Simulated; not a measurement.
## Charge state +1 of Cl_F in ZnF2 (P4_2/mnm)

One charge state (+1) of a substitutional impurity in ZnF2 (P4_2/mnm), run in a cell of 72 host atoms with 1 F taken out and 1 Cl put in.

Calculated with an electronic-structure code; plane-wave PAW DFT, PBEsol and r2SCAN; relaxation and single points of a defect supercell at fixed charge in a uniform background.

## (1) The structure

The cell holds 72 atoms: 24 Zn, 47 F and 1 Cl. Cell: a = 9.434 Å, b = 9.434 Å, c = 9.386 Å, α = 90.0°, β = 90.0°, γ = 90.0°. It derives from ZnF2 (space group P4_2/mnm). Nearest the centre at fractional (0.402, 0.598, 0.500): Cl28 at 0.00 Å, Zn25 at 2.03 Å, Zn68 at 2.04 Å, Zn62 at 2.04 Å, F48 at 2.62 Å, F15 at 2.88 Å, F29 at 2.88 Å, F35 at 2.88 Å. The cell carries charge +1.

Known beforehand: the electronic dielectric constant, (2.57, 2.57, 2.68), and the static one, (8.79, 8.79, 6.75), from a response run on this crystal (DFPT, PBEsol) at that run's own cell.

The cell's shortest repeat is 9.4 Å.

The run is spin-polarised, with the moment locked to 1 μB.

## (2) Relaxation, PBEsol

Each atom starts 0.05 Å or so off its site in a random direction: a symmetric start keeps its symmetry, and would miss off-centre moves and Jahn–Teller distortions. Forces are taken at one point at (¼, ¼, ¼). The cell holds 1 electron fewer than the neutral one, with a uniform background that keeps it neutral on the whole. The electron count is odd, so at least one spin is unpaired; this run locks the moment at 1 μB.

The input, qp1_M1.relax/input.yaml:

```yaml
crystal:
  lattice:
    - [9.43438626, 0.0, 0.0]
    - [0.0, 9.43438626, 0.0]
    - [0.0, 0.0, 9.38579051]
  atoms:
    - { symbol: Zn, position: [0.25, 0.25, 0.16666667] }
    - { symbol: Zn, position: [0.0, 0.0, 0.0] }
    - { symbol: F, position: [0.34808194, 0.34808194, 0.0] }
    - { symbol: F, position: [0.40191806, 0.09808194, 0.16666667] }
    - { symbol: F, position: [0.15191806, 0.15191806, 0.0] }
    - { symbol: F, position: [0.09808194, 0.40191806, 0.16666667] }
    - { symbol: Zn, position: [0.25, 0.25, 0.5] }
    - { symbol: Zn, position: [0.0, 0.0, 0.33333333] }
    - { symbol: F, position: [0.34808194, 0.34808194, 0.33333333] }
    - { symbol: F, position: [0.40191806, 0.09808194, 0.5] }
    - { symbol: F, position: [0.15191806, 0.15191806, 0.33333333] }
    - { symbol: F, position: [0.09808194, 0.40191806, 0.5] }
    - { symbol: Zn, position: [0.25, 0.25, 0.83333333] }
    - { symbol: Zn, position: [0.0, 0.0, 0.66666667] }
    - { symbol: F, position: [0.34808194, 0.34808194, 0.66666667] }
    - { symbol: F, position: [0.40191806, 0.09808194, 0.83333333] }
    - { symbol: F, position: [0.15191806, 0.15191806, 0.66666667] }
    - { symbol: F, position: [0.09808194, 0.40191806, 0.83333333] }
    - { symbol: Zn, position: [0.25, 0.75, 0.16666667] }
    - { symbol: Zn, position: [0.0, 0.5, 0.0] }
    - { symbol: F, position: [0.34808194, 0.84808194, 0.0] }
    - { symbol: F, position: [0.40191806, 0.59808194, 0.16666667] }
    - { symbol: F, position: [0.15191806, 0.65191806, 0.0] }
    - { symbol: F, position: [0.09808194, 0.90191806, 0.16666667] }
    - { symbol: Zn, position: [0.25, 0.75, 0.5] }
    - { symbol: Zn, position: [0.0, 0.5, 0.33333333] }
    - { symbol: F, position: [0.34808194, 0.84808194, 0.33333333] }
    - { symbol: Cl, position: [0.40191806, 0.59808194, 0.5] }
    - { symbol: F, position: [0.15191806, 0.65191806, 0.33333333] }
    - { symbol: F, position: [0.09808194, 0.90191806, 0.5] }
    - { symbol: Zn, position: [0.25, 0.75, 0.83333333] }
    - { symbol: Zn, position: [0.0, 0.5, 0.66666667] }
    - { symbol: F, position: [0.34808194, 0.84808194, 0.66666667] }
    - { symbol: F, position: [0.40191806, 0.59808194, 0.83333333] }
    - { symbol: F, position: [0.15191806, 0.65191806, 0.66666667] }
    - { symbol: F, position: [0.09808194, 0.90191806, 0.83333333] }
    - { symbol: Zn, position: [0.75, 0.25, 0.16666667] }
    - { symbol: Zn, position: [0.5, 0.0, 0.0] }
    - { symbol: F, position: [0.84808194, 0.34808194, 0.0] }
    - { symbol: F, position: [0.90191806, 0.09808194, 0.16666667] }
    - { symbol: F, position: [0.65191806, 0.15191806, 0.0] }
    - { symbol: F, position: [0.59808194, 0.40191806, 0.16666667] }
    - { symbol: Zn, position: [0.75, 0.25, 0.5] }
    - { symbol: Zn, position: [0.5, 0.0, 0.33333333] }
    - { symbol: F, position: [0.84808194, 0.34808194, 0.33333333] }
    - { symbol: F, position: [0.90191806, 0.09808194, 0.5] }
    - { symbol: F, position: [0.65191806, 0.15191806, 0.33333333] }
    - { symbol: F, position: [0.59808194, 0.40191806, 0.5] }
    - { symbol: Zn, position: [0.75, 0.25, 0.83333333] }
    - { symbol: Zn, position: [0.5, 0.0, 0.66666667] }
    - { symbol: F, position: [0.84808194, 0.34808194, 0.66666667] }
    - { symbol: F, position: [0.90191806, 0.09808194, 0.83333333] }
    - { symbol: F, position: [0.65191806, 0.15191806, 0.66666667] }
    - { symbol: F, position: [0.59808194, 0.40191806, 0.83333333] }
    - { symbol: Zn, position: [0.75, 0.75, 0.16666667] }
    - { symbol: Zn, position: [0.5, 0.5, 0.0] }
    - { symbol: F, position: [0.84808194, 0.84808194, 0.0] }
    - { symbol: F, position: [0.90191806, 0.59808194, 0.16666667] }
    - { symbol: F, position: [0.65191806, 0.65191806, 0.0] }
    - { symbol: F, position: [0.59808194, 0.90191806, 0.16666667] }
    - { symbol: Zn, position: [0.75, 0.75, 0.5] }
    - { symbol: Zn, position: [0.5, 0.5, 0.33333333] }
    - { symbol: F, position: [0.84808194, 0.84808194, 0.33333333] }
    - { symbol: F, position: [0.90191806, 0.59808194, 0.5] }
    - { symbol: F, position: [0.65191806, 0.65191806, 0.33333333] }
    - { symbol: F, position: [0.59808194, 0.90191806, 0.5] }
    - { symbol: Zn, position: [0.75, 0.75, 0.83333333] }
    - { symbol: Zn, position: [0.5, 0.5, 0.66666667] }
    - { symbol: F, position: [0.84808194, 0.84808194, 0.66666667] }
    - { symbol: F, position: [0.90191806, 0.59808194, 0.83333333] }
    - { symbol: F, position: [0.65191806, 0.65191806, 0.66666667] }
    - { symbol: F, position: [0.59808194, 0.90191806, 0.83333333] }
  host:
    repeats: [2, 2, 3]
    atoms:
      - { symbol: Zn, position: [0.5, 0.5, 0.5] }
      - { symbol: Zn, position: [0.0, 0.0, 0.0] }
      - { symbol: F, position: [0.69616388, 0.69616388, 0.0] }
      - { symbol: F, position: [0.80383612, 0.19616388, 0.5] }
      - { symbol: F, position: [0.30383612, 0.30383612, 0.0] }
      - { symbol: F, position: [0.19616388, 0.80383612, 0.5] }
total_charge: 1
basis:
  ecutwfc: 420
  xc_grid: 2
hamiltonian:
  xc: pbesol
kpoints:
  mp_grid: { grid: [1, 1, 1], shift: [0.25, 0.25, 0.25] }
magnetization:
  spin_polarized: true
  initial_magnetization: 1
  spin_locking: { lock_magnetization: hard }
scf:
  occupations: { method: fixed }
  max_iter: 100
output:
  forces: true
  charged_corrections:
    epsilon: [2.57, 2.57, 2.68]
    static_epsilon: [8.79, 8.79, 6.75]
    defect_position: [0.401918, 0.598082, 0.5]
relax:
  f_tol: 0.02
  max_steps: 80
  random_displacement: { amplitude: 0.05, seed: 8550 }
checkpoint:
  write: "../qp1_M1.relax.run"
  compress: false
  write_wavefunctions: true
  write_every: 100000
```

Launch:

```console
> dft run input.yaml --threads 4 --pin off --max-ram 7536MiB --backend cpu --events-out ev --progress --plain --runs-dir out
```

Numbers of over 12 decimals in the logs are rounded to 6 here.

The log of the run:

```text
[... repeated set-up lines and file paths are left out, and long positions are rounded to six places ...]
Engine: dft, aarch64-unknown-linux-gnu
Pseudopotentials: kind: paw
Pseudopotential: Zn, paw, valence charge 12, recommended cutoff 420 eV (normal), Zn.paw
Pseudopotential: F, paw, valence charge 7, recommended cutoff 420 eV (normal), F.paw
Pseudopotential: Cl, paw, valence charge 7, recommended cutoff 420 eV (normal), Cl.paw
Functional definition: PBEsol
  exchange = pbesol_x
  correlation = pbesol_c
Crystal: 72 atoms, lattice volume = 835.407 Å³
Basis set: ecut = 420 eV, 16327 PW (Γ), exchange–correlation on 128×128×128 points (8 copies of the dense FFT grid, shifted against one another)
Bands: 384, of which v1, the nominal top of the filled ones, is band 312 counted from 1 (311 counted from 0)
Symmetry: 1 space group operations
k-points: 1
Non-local potential: Zn, projectors of the file, l = 0: 2, l = 1: 2, l = 2: 3, l = 3: 1
Non-local potential: F, projectors of the file, l = 0: 2, l = 1: 2, l = 2: 1
Non-local potential: Cl, projectors of the file, l = 0: 2, l = 1: 2, l = 2: 2
PAW form: soft (Blöchl's): semilocal exchange-correlation on the pseudo side does not see the compensation charge
PAW frozen core: Zn, regenerated for the run's functional, and the local potential with it (the file was generated under x = pbe(κ = 0.804, μ = 0.219515), c = pbe(β = 0.066725))
PAW frozen core: F, regenerated for the run's functional, and the local potential with it (the file was generated under x = pbe(κ = 0.804, μ = 0.219515), c = pbe(β = 0.066725))
PAW frozen core: Cl, regenerated for the run's functional, and the local potential with it (the file was generated under x = pbe(κ = 0.804, μ = 0.219515), c = pbe(β = 0.066725))
PAW one-centre angular grid: Zn, 590 points (default); XC on 64 Gauss nodes
PAW one-centre angular grid: F, 110 points (default); XC on 64 Gauss nodes
PAW one-centre angular grid: Cl, 110 points (default); XC on 64 Gauss nodes
Initial density: superposition of atomic densities (chi_scale 0.1, normalization cell, long waves kept (reshape's long-wave potential 0.41 eV rms))
Starting moments: Σ|m| = 1 μB on 72 of 72 sites
Initial wavefunctions: pseudopotential atomic-orbital guess
Functional: x = pbesol(κ = 0.804, μ = 0.123457), c = pbesol(β = 0.046)
SCF iter   1: F=—  HF=-117538.428831 eV  |F-HF|=—  |Δ(HF+E_count)|=         —  Δρ=9.87e-2 (↑9.52e-2 ↓9.87e-2)  dr2=2.05e2  dr2_m=4.69e-1  M=1.000 μB ∫|m|=1.066 μB  β_m=0.30  ethr=3.10e-3  ⟨swp⟩=5.0  Hψ=2536  notcnv=0  defer=136
preconditioner: auto → Resta (q_TF=auto, 2.598 Å⁻¹)  ε∞=4.3  [insulator: Δε(μ)=0.190 eV  Ē_g=17.601 eV  n_scr=250 (ndim 8)  ℏωp=32.1 eV  f_vac=0.065  ε∞_Penn≈4.3]
spin=Collinear: Resta preconditioning applied to the charge; magnetization (m = ρ↑ − ρ↓) channel mixes plain (no charge-response kernel on spin).
SCF iter   2: F=—  HF=-117479.737120 eV  |F-HF|=—  |Δ(HF+E_count)|=    5.87e1  Δρ=4.81e-2 (↑4.58e-2 ↓4.81e-2)  dr2=5.31e1  dr2_m=1.31e-1  M=1.000 μB ∫|m|=1.065 μB  β_m=0.41  ethr=3.10e-3  ⟨swp⟩=3.0  Hψ=1465  notcnv=0  defer=140
SCF iter   3: F=—  HF=-117460.416470 eV  |F-HF|=—  |Δ(HF+E_count)|=    1.93e1  Δρ=2.08e-2 (↑1.59e-2 ↓2.08e-2)  dr2=9.40e0  dr2_m=2.75e-1  M=1.000 μB ∫|m|=1.105 μB  β_m=0.50  ethr=3.10e-3  ⟨swp⟩=2.0  Hψ=1371  notcnv=0  defer=137
SCF iter   4: F=—  HF=-117457.049503 eV  |F-HF|=—  |Δ(HF+E_count)|=    3.37e0  Δρ=1.38e-2 (↑8.22e-3 ↓1.38e-2)  dr2=3.08e0  dr2_m=1.89e-1  M=1.000 μB ∫|m|=1.120 μB  β_m=0.49  ethr=1.51e-3  ⟨swp⟩=2.0  Hψ=1461  notcnv=0  defer=139
SCF iter   5: F=—  HF=-117456.416405 eV  |F-HF|=—  |Δ(HF+E_count)|=   6.33e-1  Δρ=9.17e-3 (↑3.28e-3 ↓9.17e-3)  dr2=1.03e0  dr2_m=1.25e-1  M=1.000 μB ∫|m|=1.121 μB  β_m=0.54  ethr=4.95e-4  ⟨swp⟩=2.5  Hψ=1247  notcnv=0  defer=140
SCF iter   6: F=—  HF=-117456.607350 eV  |F-HF|=—  |Δ(HF+E_count)|=   1.91e-1  Δρ=7.82e-3 (↑2.47e-3 ↓7.82e-3)  dr2=6.88e-1  dr2_m=8.90e-2  M=1.000 μB ∫|m|=1.116 μB  β_m=0.54  ethr=1.65e-4  ⟨swp⟩=2.0  Hψ=1364  notcnv=0  defer=140
SCF iter   7: F=—  HF=-117456.623815 eV  |F-HF|=—  |Δ(HF+E_count)|=   1.65e-2  Δρ=4.63e-3 (↑1.46e-3 ↓4.63e-3)  dr2=2.59e-1  dr2_m=3.66e-2  M=1.000 μB ∫|m|=1.104 μB  β_m=0.57  ethr=1.10e-4  ⟨swp⟩=2.0  Hψ=1049  notcnv=0  defer=141
SCF iter   8: F=—  HF=-117456.653340 eV  |F-HF|=—  |Δ(HF+E_count)|=   2.95e-2  Δρ=5.12e-3 (↑7.10e-4 ↓5.12e-3)  dr2=2.55e-1  dr2_m=4.87e-2  M=1.000 μB ∫|m|=1.104 μB  β_m=0.55  ethr=4.16e-5  ⟨swp⟩=2.5  Hψ=1118  notcnv=0  defer=141
SCF iter   9: F=—  HF=-117456.635958 eV  |F-HF|=—  |Δ(HF+E_count)|=   1.74e-2  Δρ=2.70e-3 (↑6.07e-4 ↓2.70e-3)  dr2=8.13e-2  dr2_m=1.31e-2  M=1.000 μB ∫|m|=1.098 μB  β_m=0.77  ethr=4.09e-5  ⟨swp⟩=2.0  Hψ=834  notcnv=0  defer=141
SCF iter  10: F=—  HF=-117456.628688 eV  |F-HF|=—  |Δ(HF+E_count)|=   7.27e-3  Δρ=1.81e-3 (↑4.61e-4 ↓1.81e-3)  dr2=3.76e-2  dr2_m=4.83e-3  M=1.000 μB ∫|m|=1.093 μB  β_m=0.61  ethr=1.31e-5  ⟨swp⟩=3.0  Hψ=1170  notcnv=0  defer=141
SCF iter  11: F=—  HF=-117456.623563 eV  |F-HF|=—  |Δ(HF+E_count)|=   5.13e-3  Δρ=1.41e-3 (↑1.44e-4 ↓1.41e-3)  dr2=1.57e-2  dr2_m=3.69e-3  M=1.000 μB ∫|m|=1.091 μB  β_m=0.61  ethr=6.04e-6  ⟨swp⟩=2.5  Hψ=1059  notcnv=0  defer=141
[...]
relax step   2: F+E_penalty+E_count = -117457.85007525 eV  Δ(F+E_penalty+E_count) = -1.226e0 eV  max|allowed force component| = 1.486e0 eV/Å  Δτ_max = 0.1407 Å  (14 SCF iters, dr2 threshold 1.00e-4 eV, accepted)
relax step   3: F+E_penalty+E_count = -117458.45051343 eV  Δ(F+E_penalty+E_count) = -6.004e-1 eV  max|allowed force component| = 1.068e-1 eV/Å  Δτ_max = 0.1529 Å  (11 SCF iters, dr2 threshold 1.00e-4 eV, accepted)
relax step   4: F+E_penalty+E_count = -117458.44694393 eV  Δ(F+E_penalty+E_count) = +3.570e-3 eV  max|allowed force component| = 9.970e-2 eV/Å  Δτ_max = 0.2000 Å  (13 SCF iters, dr2 threshold 7.12e-7 eV, rejected (line search))
relax step   5: F+E_penalty+E_count = -117458.46641924 eV  Δ(F+E_penalty+E_count) = -1.591e-2 eV  max|allowed force component| = 3.410e-2 eV/Å  Δτ_max = 0.0341 Å  (14 SCF iters, accepted)
[...]
relax step   6: F+E_penalty+E_count = -117458.46769557 eV  Δ(F+E_penalty+E_count) = -1.276e-3 eV  max|allowed force component| = 5.876e-3 eV/Å  Δτ_max = 0.0058 Å  (10 SCF iters, accepted)
NSCF: frozen V_eff on 1 k-points
the band table was solved once a step of the walk had ended and its energy, with any forces and stress, was formed, with the checks that follow a solve (2923 applications of the Hamiltonian). They found nothing against the state; [...]
SCF converged after 10 iterations
Stability checked in part: among states of this total moment the steps that led to this state did not find it unstable. No probe was made; neither looks for a lower state of another moment (fixed_total_moment; see scf.lower_state_search)
Magnetization: 1.0000 μB (312.0000 up, 311.0000 down)
Absolute magnetization: 1.0921 μB (∫|ρ↑−ρ↓|, with the PAW one-centre terms)
Spin contamination: 0.0003 ħ² per cell (⟨S²⟩ above its minimum at these occupations)
Per-site moments (μB) at R_I (Å): [(0.00808549, 0.836052), (0.00494153, 0.830067), (0.000228524, 0.833157), [... 69 left out ...]
Free energy (F): -117458.467696 eV
Harris-Foulkes:  -117458.467696 eV  (|F-HF|=4.85e-9)
Internal energy: -117458.467696 eV  (E = F + TS)
E sigma→0 (E₀):  -117458.467696 eV
Fermi energy:    3.690081 (↑ 3.672894, ↓ 3.690081) eV
--- Per-component energies (eV) ---
  E_band       = -1252.273306
  E_kinetic    = 12964.863037
  E_local      = -68910.605392  (includes V_loc(G=0)·N_el)
  E_nonlocal   = 18501.968299
  E_hartree    = 27600.883196
  E_xc         = -6988.082101
  E_vxc        = -6062.039967  (∫ρ·V_xc dr)
  E_paw        = -52932.771736  (= ΣΔE_a)
  E_vpaw       = -12948.312666  (= ΣTr[D̂ρ^β])
  E_aug_tail   = 0.086329  (compensation charges beyond the density's cutoff)
  E_ewald      = -47716.019081
  E_core_change = 21.209754  (= ΣΔE_core)
  E_smearing   = -0.000000  (= −TS)
  E_closure    = -0.000000  (closes the sum)
  E_deformation_potential = 12.113557  (in the stress; not in F)
  Σ components = -117458.467696   (vs F -117458.467696, Δ=0.00e0)
--- Forces (eV/Å), atoms counted from 1 ---
  atom   1  Zn     0.00235711    -0.00065248    -0.00087748
  atom   2  Zn     0.00204150     0.00185290     0.00055083
  [... 6 atoms left out ...]
  atom   9  F     -0.00060121    -0.00150499     0.00146186
  [... 5 atoms left out ...]
  atom  15  F      0.00061284    -0.00101539    -0.00057001
  [... 9 atoms left out ...]
  atom  25  Zn     0.00021300     0.00242827    -0.00351824
  [... 2 atoms left out ...]
  atom  28  Cl     0.00065575     0.00186513     0.00124336
  atom  29  F     -0.00218432    -0.00299235     0.00484524
  [... 5 atoms left out ...]
  atom  35  F     -0.00109440    -0.00088566     0.00019289
  [... 12 atoms left out ...]
  atom  48  F     -0.00201488     0.00234829     0.00143027
  [... 13 atoms left out ...]
  atom  62  Zn     0.00095036    -0.00134668    -0.00369251
  [... 5 atoms left out ...]
  atom  68  Zn    -0.00207368     0.00197927     0.00134919
  [... 2 atoms left out ...]
  atom  71  F      0.00044301     0.00029947    -0.00083475
  [... 1 atom left out ...]
  max |Σ_I F_I| component: 9.82e-6 eV/Å
--- Charged-cell corrections in eV (Makov–Payne, q = +1.000 e, ε = [8.790, 8.790, 6.750]) ---
  F (periodic)     = -117458.467696  (uncorrected; the corrections below are reported, never added to it)
  E_corr1          = +0.267975  (monopole, q²α_M/2ε̄L, of the cell on which ε is isotropic)
  F Makov-Payne    = -117458.199721  (F + E_corr1; no measured alignment; for a localised charge, not one spread in a band: unchecked)
  no potential alignment in this run, which stands beside a crystal: run the host's input off dft write-host-input, and read the two finished runs by dft place-levels (neither reads a slab, a wire or a sheet, whose cell leaves a vacuum)
--- Band table (eV) ---
  k-point 0 ↑: bands = ["-18.2504", "-18.0152", "-17.8849", "-17.8431", [... 376 left out ...] "17.1952", "17.2275", "17.2461", "17.3307"]
  k-point 0 ↓: bands = ["-18.2013", "-17.9892", "-17.8534", "-17.8225", [... 376 left out ...] "17.2069", "17.2337", "17.2515", "17.3356"]
--- Relaxed structure (6 steps of the walk, 5 accepted, 0 SCFs on fresh bases) ---
  F+E_penalty+E_count = -117458.46769557 eV   max|allowed force component| = 5.876e-3 eV/Å
  atoms:
    - { symbol: Zn, position: [0.250322, 0.248228, 0.165703] }
    - { symbol: Zn, position: [0.002508, -0.002561, -0.000288] }
    [... 6 atoms left out ...]
    - { symbol: F, position: [0.355658, 0.339954, 0.329775] }
    [... 5 atoms left out ...]
    - { symbol: F, position: [0.355563, 0.340235, 0.670124] }
    [... 9 atoms left out ...]
    - { symbol: Zn, position: [0.229285, 0.770759, 0.499713] }
    [... 2 atoms left out ...]
    - { symbol: Cl, position: [0.396783, 0.602284, 0.499720] }
    - { symbol: F, position: [0.141879, 0.662175, 0.333704] }
    [... 5 atoms left out ...]
    - { symbol: F, position: [0.142429, 0.662442, 0.666127] }
    [... 12 atoms left out ...]
    - { symbol: F, position: [0.603488, 0.396554, 0.499676] }
    [... 13 atoms left out ...]
    - { symbol: Zn, position: [0.512251, 0.487533, 0.321856] }
    [... 5 atoms left out ...]
    - { symbol: Zn, position: [0.512579, 0.487673, 0.677562] }
    [... 2 atoms left out ...]
    - { symbol: F, position: [0.659874, 0.644436, 0.669566] }
    [... 1 atom left out ...]
```

It took 6.5 min on 4 threads of Arm Neoverse V1, shared host; peak memory 3.6 GiB; 26 min of CPU time.

The steps of the relaxation:

| step | energy less that of the first step (eV) | largest force component (eV/Å) |
| --- | --- | --- |
| 1 | 0.0000 | 3.6578 |
| 2 | -1.2255 | 1.4864 |
| 3 | -1.8260 | 0.1068 |
| 4 | -1.8224 | 0.0997 |
| 5 | -1.8419 | 0.0341 |
| 6 | -1.8431 | 0.0059 |

Relaxation step 4 was tried and not accepted.

The atoms that moved most (Å, from the sites as typed, ahead of the random displacement, the mean shift of all atoms taken out):

| atom | dx | dy | dz | length |
| --- | --- | --- | --- | --- |
| Zn25 | -0.194 | 0.195 | 0.000 | 0.275 |
| Zn68 | 0.120 | -0.117 | 0.105 | 0.198 |
| Zn62 | 0.117 | -0.119 | -0.105 | 0.197 |
| F30 | -0.097 | 0.100 | 0.000 | 0.139 |
| F29 | -0.093 | 0.096 | 0.006 | 0.134 |
| F35 | -0.088 | 0.098 | -0.002 | 0.132 |
| F33 | -0.092 | 0.091 | -0.007 | 0.130 |
| F27 | -0.096 | 0.086 | 0.002 | 0.129 |

The largest force component ends at 0.0059 eV/Å, within the tolerance of 0.02 eV/Å. The energy fell by 1.84 eV, counted from the randomly displaced start.

Neighbours of Cl28 at the end:

| atom | distance (Å) |
| --- | --- |
| Zn25 | 2.241 |
| Zn62 | 2.268 |
| Zn68 | 2.269 |
| F48 | 2.751 |
| F35 | 2.919 |
| F29 | 2.921 |
| F27 | 2.922 |
| F33 | 2.923 |
| F9 | 2.970 |
| F15 | 2.970 |
| F71 | 2.977 |
| F65 | 2.977 |

(Part 1 of 2 ends here.)

[Logs are printed without paths, hosts, clocks, repeated set-up lines and the standing remarks that a program may print on its own settings, such as how far it seeks lower states.]

[Hosts, paths, dates, database ids (printed as entryN), source tags and the programs' standing remarks are cut or masked in the printed files.]

[A defect's name tells the site on which it was built; relaxed atoms can leave that site.]

[For some hosts the program warned that the k-mesh of the response run may be too coarse for force constants and the static dielectric constant; such warnings are not shown here.]
